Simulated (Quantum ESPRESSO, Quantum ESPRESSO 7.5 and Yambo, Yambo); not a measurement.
**AgBr (Fm-3m): Bethe-Salpeter spectra with Yambo**

Aim: the absorption spectrum of AgBr (Fm-3m) with electron-hole interaction, and what each part of the kernel does.

Program: Quantum ESPRESSO 7.5 and Yambo 5.3.0. Level of theory: PBE and many-body steps on it, plane waves. Results are calculated unless marked as measured.

The database entry behind the starting cell differs from later determinations by our own check (about 0.6 % short of the room-temperature cell), so it need not match the best structure at ambient conditions.

**1. Starting point**

The structure is cubic, space group Fm-3m (No. 225). Conventional cell: a = 5.740 Å, b = 5.740 Å, c = 5.740 Å, α = 90.00°, β = 90.00°, γ = 90.00°. Nearest to Ag lie 6 Br at 2.87 Å. Nearest to Br lie 6 Ag at 2.87 Å. Farther neighbours and most contacts between anions are not listed.

Coordinates:

```cif
data_structure
_symmetry_space_group_name_H-M 'P 1'
_symmetry_Int_Tables_number 1
_cell_length_a 4.0590
_cell_length_b 4.0590
_cell_length_c 4.0590
_cell_angle_alpha 60.000
_cell_angle_beta 60.000
_cell_angle_gamma 60.000
_cell_volume 47.29
loop_
_atom_site_label
_atom_site_type_symbol
_atom_site_fract_x
_atom_site_fract_y
_atom_site_fract_z
_atom_site_occupancy
Ag1 Ag 0.00000 0.00000 0.00000 1
Br2 Br 0.50000 0.50000 0.50000 1
```

The cell and positions come from the Crystallography Open Database and are kept as given unless a step says otherwise.

**2. Empty states on the mesh, 4×4×4 mesh, 120 bands**

This step: Quantum ESPRESSO 7.5; DFT, PBE, plane waves, norm-conserving pseudopotentials.

The sums over transitions need many empty states on a uniform mesh; this step solves for them.

Contents of pw.in:

```
&control
  calculation = 'nscf'
  prefix = 'x'
  outdir = 'o'
  pseudo_dir = 'pseudo'
/
&system
  ibrav = 0
  nat = 2
  ntyp = 2
  ecutwfc = 74.0
  nbnd = 120
  force_symmorphic = .true.
/
&electrons
  conv_thr = 1e-9
  electron_maxstep = 80
  diago_full_acc = .true.
  diago_thr_init = 5e-6
/
ATOMIC_SPECIES
  Ag 107.87 Ag.upf
  Br 79.904 Br.upf
CELL_PARAMETERS angstrom
  -0.0000000000 2.8701500000 2.8701500000
  2.8701500000 0.0000000000 2.8701500000
  2.8701500000 2.8701500000 0.0000000000
ATOMIC_POSITIONS crystal
  Ag 0.0000000000 0.0000000000 0.0000000000
  Br 0.5000000000 0.5000000000 0.5000000000
K_POINTS automatic
  4 4 4 0 0 0
```

Launch:

```bash
$ OMP_NUM_THREADS=1 mpirun -n 4 pw.x -nk 4 -in pw.in > pw.out
```

Output:

```text
Program PWSCF v.7.5 starts

     This program is part of the open-source Quantum ESPRESSO suite
     for quantum simulation of materials; please cite
         "P. Giannozzi et al., J. Phys.:Condens. Matter 21 395502 (2009);
         "P. Giannozzi et al., J. Phys.:Condens. Matter 29 465901 (2017);
         "P. Giannozzi et al., J. Chem. Phys. 152 154105 (2020);
     in publications or presentations arising from this work. More details at

     Atomic positions and unit cell read from directory:
     o/x.save/

     Message from routine setup:
[...]
k =-0.3536-0.3536 0.3536 (  3426 PWs)   bands (ev):

[...]
[... 3 further rows ...]
    94.4866  94.4866  94.5023  94.9581  95.1162  95.2257  95.2257  96.6612
    96.6612  96.9350  96.9350  97.7951  97.7951  98.3503  98.8541  99.4041

          k = 0.3536 0.0000 0.0000 (  3479 PWs)   bands (ev):

     [... further k-points ...]

     highest occupied, lowest unoccupied level (ev):     8.2447    8.9169

     XML data file, pseudopotentials, collected wavefunctions

=------------------------------------------------------------------------------=
   JOB DONE.
=------------------------------------------------------------------------------=
```

It took 7.9 s on 4 MPI ranks of Arm Neoverse V1, shared host; peak memory 0.34 GiB.

Numbers from this step:

```
gap                                                           : 0.6721 eV
k of the valence top                                          : 0, 0, -0.5
k of the conduction bottom                                    : 0, 0, 0
least direct gap                                              : 2.604 eV
k points computed                                             : 8
lowest point of the top converged band, above the valence top : 90.1795 eV
```

On this mesh the gap is 0.672 eV.

The density comes from a self-consistent run that is not shown.

**3. Conversion and set-up**

This step: Yambo 5.3.0; conversion and set-up on PBE, plane waves, norm-conserving pseudopotentials.

The states are converted to the many-body program's format and the q mesh is built.

Launch:

```bash
$ (cd o/x.save; p2y > p2y.log; mv SAVE ../..); yambo > setup.log
```

Output:

```text
 Yambo, version 5.3.0

 [02] CORE Variables Setup
 =========================

  [02.01] Unit cells
  ==================

  Cell kind             :  FCC
  Atoms in the cell     :  Ag  Br
  number of Ag atoms    :  1
  number of Br atoms    :  1

  List of atomic masses
  Mass of Ag    :  107.8700
  Mass of Br    :  79.90400

  List of atomic coordinates    : [cc]
  Ag1       :  0.000000  0.000000  0.000000  order 1
  Br1       :  5.423797  5.423797  5.423797  order 2

  Alat factors          :  5.423797  5.423797  5.423797 [a.u.]
  Direct lattice volume :  319.1100 [a.u.]
[...]
==========================================

 IBZ Q-points                                      :   8
 BZ  Q-points                                      :   64

 K/Q-points units:
 rlu = crystal or reduced units; cc = cartesian coordinates; iku = interal k-units

 Q [1]          [rlu]:  0.000000  0.000000  0.000000
 Q [2]          [rlu]:  0.11377E-17  0.11377E-17  0.25000
 Q [3]          [rlu]: -0.22755E-17 -0.22755E-17 -0.50000
[...]
Q [7]          [rlu]:  0.22019E-17 -0.50000     -0.50000
 Q [8]          [rlu]:  0.250000 -0.500000 -0.250000

  [03.01] X indexes
  =================

   [03.01.01] Sigma indexes
   ========================

 [06] Game Over & Game summary
```

**4. Screening and self-energy, 4×4×4 mesh, 120 bands, screening to 129.3 eV**

G0W0 replaces the xc potential by the self-energy, built once from these orbitals. Only a window of levels is corrected, while the sums run over the empty bands that the input names.

This step: G0W0 on PBE, plane waves, norm-conserving pseudopotentials.

Contents of gw1.in:

```
HF_and_locXC
gw0
dyson
ppa
em1d
rim_cut
RandQpts= 1000000
RandGvec= 1 RL
EXXRLvcs= 74 Ry
VXCRLvcs= 296 Ry
Chimod= "HARTREE"
% BndsRnXp
 1 | 120 |
%
NGsBlkXp= 9.5 Ry
% LongDrXp
 1 | 1 | 1 |
%
% GbndRnge
 1 | 120 |
%
DysSolver= "n"
ExtendOut
PPAPntXp= 27.21138 eV
% QPkrange
 1 | 8 | 6 | 18 |
%
```

Launch:

```bash
$ OMP_NUM_THREADS=1 mpirun -n 4 yambo -F gw1.in -J gw1 -C gw1 > gw1.log
```

Output:

```text
 Yambo, version 5.3.0

 [02] CORE Variables Setup
 =========================

  [... cell, symmetries and grids as in the set-up ...]

  [02.05] Energies & Occupations
  ==============================

  [X] === General ===
  [X] Electronic Temperature                        :  0.000000  0.000000 [eV K]
  [X] Bosonic    Temperature                        :  0.000000  0.000000 [eV K]
  [X] Finite Temperature mode                       : no
  [X] El. density                                   :  0.54983E+24 [cm-3]
[...]
Sx RL components                                 :   3527

   QP @ state[ 1 ] K range                          :   1   8
   QP @ state[ 1 ] b range                          :   6  18
   GF energies kind                                 : Perdew, Burke & Ernzerhof(X)+Perdew, Burke & Ernzerhof(C)
   GF WF`s kind                                     : Perdew, Burke & Ernzerhof(X)+Perdew, Burke & Ernzerhof(C)
   Xs energies kind                                 : Perdew, Burke & Ernzerhof(X)+Perdew, Burke & Ernzerhof(C)
   Xs WF`s kind                                     : Perdew, Burke & Ernzerhof(X)+Perdew, Burke & Ernzerhof(C)

 [11] Game Over & Game summary
```

Numbers from this step:

```yaml
g0w0_gap_on_the_mesh: 1.616 eV
starting_gap_on_the_mesh: 0.6721 eV
k_of_the_valence_top: 0, 0, -0.5
k_of_the_conduction_bottom: 0, 0, 0
least_direct_g0w0_gap_on_the_computed_points: 3.744 eV
```

The gap on the mesh goes from 0.67 eV to 1.62 eV, a correction of +0.94 eV.

The gap opens by 0.944 eV; the next steps shift the empty bands rigidly by 1.140 eV, the correction at the start's least direct gap.

**5. Excitons**

Optical absorption needs the electron-hole interaction, solved here in a basis of vertical transitions on the mesh.

This step: Bethe-Salpeter equation on PBE with a scissors shift, plane waves, norm-conserving pseudopotentials.

Contents of bse3.in:

```
optics
bss
bse
em1s
dipoles
rim_cut
RandQpts= 1000000
RandGvec= 1 RL
Chimod= "HARTREE"
BSKmod= "SEX"
BSEmod= "resonant"
BSSmod= "d"
BSENGexx= 30 Ry
BSENGBlk= 6 Ry
% BSEQptR
 1 | 1 |
%
% BSEBands
 6 | 18 |
%
% BEnRange
 0 | 9 | eV
%
% BDmRange
 0.1 | 0.1 | eV
%
BEnSteps= 181
% BLongDir
 1 | 0 | 0 |
%
% BndsRnXs
 1 | 62 |
%
NGsBlkXs= 6 Ry
% LongDrXs
 1 | 1 | 1 |
%
% KfnQP_E
 1.14 | 1.0 | 1.0 |
%
WRbsWF
```

Launch:

```bash
$ OMP_NUM_THREADS=1 mpirun -n 4 yambo -F bse3.in -J bse3 -C bse3 > bse3.log
```

Output:

```text
 Yambo, version 5.3.0

 [02] CORE Variables Setup
 =========================

  [... cell, symmetries and grids as in the set-up ...]

  [02.05] Energies & Occupations
  ==============================

  [X] === General ===
  [X] Electronic Temperature                        :  0.000000  0.000000 [eV K]
  [X] Bosonic    Temperature                        :  0.000000  0.000000 [eV K]
  [X] Finite Temperature mode                       : no
  [X] El. density                                   :  0.54983E+24 [cm-3]
  [X] Fermi Level                                   :  8.244730 [eV]

  [X] === Gaps and Widths ===
  [X] Conduction Band Min                           :  0.672137 [eV]
  [X] Valence Band Max                              :  0.000000 [eV]
  [X] Filled Bands                                  :  13
  [X] Empty Bands                                   :   14  120
  [X] Direct Gap                                    :  2.604052 [eV]
  [X] Direct Gap localized at k                     :  1
  [X] Indirect Gap                                  :  0.672137 [eV]
  [X] Indirect Gap between kpts                     :  3  1
  [X] Last valence band width                       :  2.284236 [eV]
  [X] 1st conduction band width                     :  4.310377 [eV]

 [03] Transferred momenta grid and indexing
 ==========================================

 [BZ sampling] Q-grid is User defined and/or read from the database

 IBZ Q-points                                      :   8
 BZ  Q-points                                      :   64

 K/Q-points units:
 rlu = crystal or reduced units; cc = cartesian coordinates; iku = interal k-units

 Q [1]          [rlu]:  0.000000  0.000000  0.000000
 Q [2]          [rlu]:  0.11377E-17  0.11377E-17  0.25000
 Q [3]          [rlu]: -0.22755E-17 -0.22755E-17 -0.50000
 Q [4]          [rlu]: -0.11010E-17  0.25000      0.25000
 Q [5]          [rlu]:  0.15016E-16  0.25000      0.50000
 Q [6]          [rlu]: -0.22755E-17  0.25000     -0.25000
 Q [7]          [rlu]:  0.22019E-17 -0.50000     -0.50000
 Q [8]          [rlu]:  0.250000 -0.500000 -0.250000

  [03.01] X + BSE indexes
  =======================

   [03.01.01] Sigma indexes
   ========================

 [04] Coloumb potential Random Integration (RIM)
 ===============================================

  [04.01] RIM initialization
  ==========================

  * Diagonal components only detected *

  8 x (sBL volume)        :  0.097165 [a.u.]
  sBZ random points       :  1000000
  Points outside the sBZ  :   7968281
  RL volume               :  0.777319 [a.u.]
  Integrated volume       :  0.780413 [a.u.]

  [04.02] RIM integrals
  =====================

  Gamma point sphere radius             :  0.083391 [a.u.]
  Points outside the sphere             :   800476
  [Int_sBZ(q=0) 1/q^2]*(Vol_sBZ)^(-1/3) =:  7.776341
                                 should be <:  7.795600

  Summary of Coulomb integrals for non-metallic bands |Q|[au] RIM/Bare

  Q [1] 0.100000E-4 0.997530 * Q [2] 0.250811 1.068455
  Q [4] 0.289612 1.066792 * Q [6] 0.409573 1.029758
  Q [5] 0.480267 1.022667 * Q [3] 0.501623 1.020719
  Q [7] 0.579224 1.017590 * Q [8] 0.647592 1.014588

 [WARNING] [Xs] User bands 1-62 break level degeneracy

 [WARNING] [BS] User bands 6-18 break level degeneracy

 [05] External/Internal QP corrections
 =====================================

 [QP_apply] Action to be applied: USER defined scissor

  [05.01]  QP corrections report
  ==============================

  [K+QP] === General ===
  [K+QP] Electronic Temperature                     :  0.000000  0.000000 [eV K]
  [K+QP] Bosonic    Temperature                     :  0.000000  0.000000 [eV K]
  [K+QP] Finite Temperature mode                    : no
  [K+QP] El. density                                :  0.54983E+24 [cm-3]
  [K+QP] Fermi Level                                :  0.000000 [eV]

  [K+QP] === Gaps and Widths ===
  [K+QP] Conduction Band Min                        :  1.812137 [eV]
  [K+QP] Valence Band Max                           :  0.000000 [eV]
  [K+QP] Filled Bands                               :  13
  [K+QP] Empty Bands                                :   14  120
  [K+QP] Direct Gap                                 :  3.744052 [eV]
  [K+QP] Direct Gap localized at k                  :  1
  [K+QP] Indirect Gap                               :  1.812137 [eV]
  [K+QP] Indirect Gap between kpts                  :  3  1
  [K+QP] Last valence band width                    :  2.284236 [eV]
  [K+QP] 1st conduction band width                  :  4.310377 [eV]

  [coarse-grid] Minimum Bare Gap        [ev]:  0.672137
  [coarse-grid] Minimum Gap Correction  [ev]:  1.140000

  Eqp @ K [1]
  -90.14643 -53.66780 -53.66780 -53.66780 -15.08371  -2.79674  -2.79674  -2.79674
   -2.79608  -2.79608  -1.93191  -1.93191  -1.93191   1.81214  11.06700  11.06700
   11.06700  12.31978  12.94880  12.94880  12.94880  14.16472  14.16472  18.64216
   26.22862  26.22862  26.22862  28.76375  28.76375  28.76375  28.82012  28.82012
  Eqp @ K [2]
  -90.14616 -53.66858 -53.66787 -53.66787 -14.86941  -4.15256  -3.71048  -3.71048
  -2.647103 -2.647103 -2.311211 -0.768242 -0.768242  4.017484  8.305791  9.383069
[...]
Eqp @ K [3]
[...]
Eqp @ K [4]
[...]
Eqp @ K [5]
[...]
[... 2 further k-points ...]
  Eqp @ K [8]
[...]
-2.385481 -2.373334 -2.288688 -2.288688 -1.530121  4.927679  8.289742  8.821904
    8.82190  13.99909  13.99909  16.05425  17.02637  20.20737  20.20737  20.25644
   21.10862  23.14486  23.14486  23.58662  24.35091  27.28838  28.90577  28.90577

 [06] Dipoles
 ============

  [06.01] Setup: observables and procedures
  =========================================

  [WARNING] [r,Vnl^pseudo] included in position and velocity dipoles.

  [WARNING] In case H contains other non local terms, these are neglected

 [07] Static Dielectric Matrix
 =============================

 [WR./bse3//ndb.em1s]------------------------------------------------------------
  Brillouin Zone Q/K grids (IBZ/BZ)                :    8   64    8   64
  RL vectors                                       :   4279 [WF]
  Coulomb cutoff potential                         : none
  Electronic Temperature                           :  0.000000 [K]
  Bosonic    Temperature                           :  0.000000 [K]
  Static diel. fun.  energies                      : Perdew, Burke & Ernzerhof(X)+Perdew, Burke & Ernzerhof(C)
  wavefunctions                                    : Perdew, Burke & Ernzerhof(X)+Perdew, Burke & Ernzerhof(C)
  Global Gauge                                     : length
  X matrix size                                    :   89
  X band range                                     :    1   62
  X e/h energy range                               : -1.000000 -1.000000 [eV]
  X Time ordering                                  : T
  X Hxc Kernel                                     : HARTREE
  X Drude frequency                                :  0.000000  0.000000
  X poles                                          :  100.0000 [o/o]
  RL vectors in the sum                            :   4279
  [r,Vnl] included                                 : yes
  Field direction                                  :  0.577350E-5  0.577350E-5  0.577350E-5
  BZ energy Double Grid                            : no
  BZ energy DbGd points                            : 0
  BZ Q point size factor                           : -1.000000
  X Optical Averaged directions                    : none

 [08] Bethe Salpeter Equation driver
 ===================================

  [08.01] Bethe Salpeter Equation @q1
  ===================================

   [08.01.01] Transition pre-analysis @q1
   ======================================

   [08.01.02] Transition Groups build-up @q1
   =========================================

   [BSK] Transition groups (total):  16
   [BSK] Size (resonant):  2560
   [BSK]         (total):  2560
   [BSK] N. of matrices :  1

   [08.01.03] Loading Dipoles @q1
   ==============================

   [08.01.04] Independent Particles properties @q1
   ===============================================

   ==========================================================

   [BSE] Exchange components :   941
   [BSE] Correlation components :    89   387

    [08.01.05.01] Screened interaction header I/O
    =============================================

    [08.01.05.02] Main kernel loop
    ==============================

    [08.01.05.03] Wave-Function Phases
    ==================================

    [BSE] WF phases found       :  51.28205 [o/o]

   [08.01.06] BSE solver(s) @q1
   ============================

   [08.01.07] Diago Solver @q1
   ===========================

 [11] Game Over & Game summary
```

This step gave:

- transitions in the window: 2560
- direct gap of the transition levels: 3.744 eV
- lowest state: 3.376 eV
- first strong exciton (over a fiftieth of the strongest listed): 3.376 eV
- binding of the lowest state below the direct gap: 0.3684 eV
- Coulomb term of one mesh cell: 0.4179 eV

The binding is 0.88 times the screened Coulomb term of one mesh cell (0.42 eV), so it is not shown settled.

The lowest state lies at 3.376 eV, 0.368 eV under the direct gap.

Lines within 3 meV are set at the lowest of them, and the highest group, which the list may cut short, is left out. Lines of the exciton spectrum (strongest = 100):

```
position (eV)  lines merged  strength, relative
        3.376             3                  38
        4.125             2                 0.0
        4.216             3                 0.0
        4.307             3                 100
        4.384             2                 0.0
        4.405             3                 0.0
        4.425             3                 0.0
        4.453             2                 0.0
```

The ε₂ has structure finer than the step of the table below, so its rows give means over 0.25 eV, whole bins alone (the curve runs from 0 to 9 eV). Peaks (eV: height): BSE 3.400: 12.4, 4.300: 33.7, 5.150: 28.8, 7.500: 5.96; no electron-hole interaction 3.750: 7.73, 4.800: 21.5, 5.650: 24.8, 6.400: 11.2, 7.900: 7.34, 8.800: 7.95.

Field along x; broadening 0.1 eV; transition window only. Limits: finite bands, cutoff and mesh; d shell near the gap, gap tends to lie low; no spin-orbit coupling; coarse k mesh; exciton not shown settled in the k mesh. Table of ε₂ by photon energy; means over each step:

```
photon energy (eV)     BSE  no electron-hole interaction
              0.25  0.0588                        0.0417
              0.50  0.0662                        0.0460
              0.75  0.0754                        0.0511
              1.00  0.0867                        0.0573
              1.25   0.101                        0.0647
              1.50   0.120                        0.0739
              1.75   0.146                        0.0856
              2.00   0.183                         0.101
              2.25   0.241                         0.122
              2.50   0.340                         0.152
              2.75   0.551                         0.199
              3.00    1.24                         0.287
              3.25    6.36                         0.504
              3.50    6.66                          1.60
              3.75    2.26                          5.54
              4.00    4.42                          1.77
              4.25    22.2                          1.32
              4.50    10.7                          3.20
              4.75    4.01                          15.3
              5.00    11.7                          8.35
              5.25    19.2                          3.63
              5.50    6.46                          12.8
              5.75    4.43                          17.5
              6.00    6.40                          6.58
              6.25    3.20                          8.32
              6.50    2.17                          7.85
              6.75    2.43                          2.60
              7.00    2.34                          2.67
              7.25    2.36                          2.33
              7.50    4.76                          2.25
              7.75    3.44                          3.80
              8.00    4.35                          5.16
              8.25    4.47                          3.71
              8.50    3.59                          4.24
              8.75    2.64                          6.35
```

The program warns that the window of bands cuts a degenerate level, which breaks the symmetry of states and spectrum.

[end of part 1 of 3]

[Paths, hosts, dates, memory and timing lines, banners, echoed tables and standing remarks are left out of the program output.]

[Logs are printed without paths, hosts, clocks, repeated set-up lines and the standing remarks that a program may print on its own settings, such as how far it seeks lower states.]

[Runs of the session that timed out or met a known fault of the program may be left out.]

[Hosts, paths, dates, database ids (printed as entryN), source tags and the programs' standing remarks are cut or masked in the printed files.]
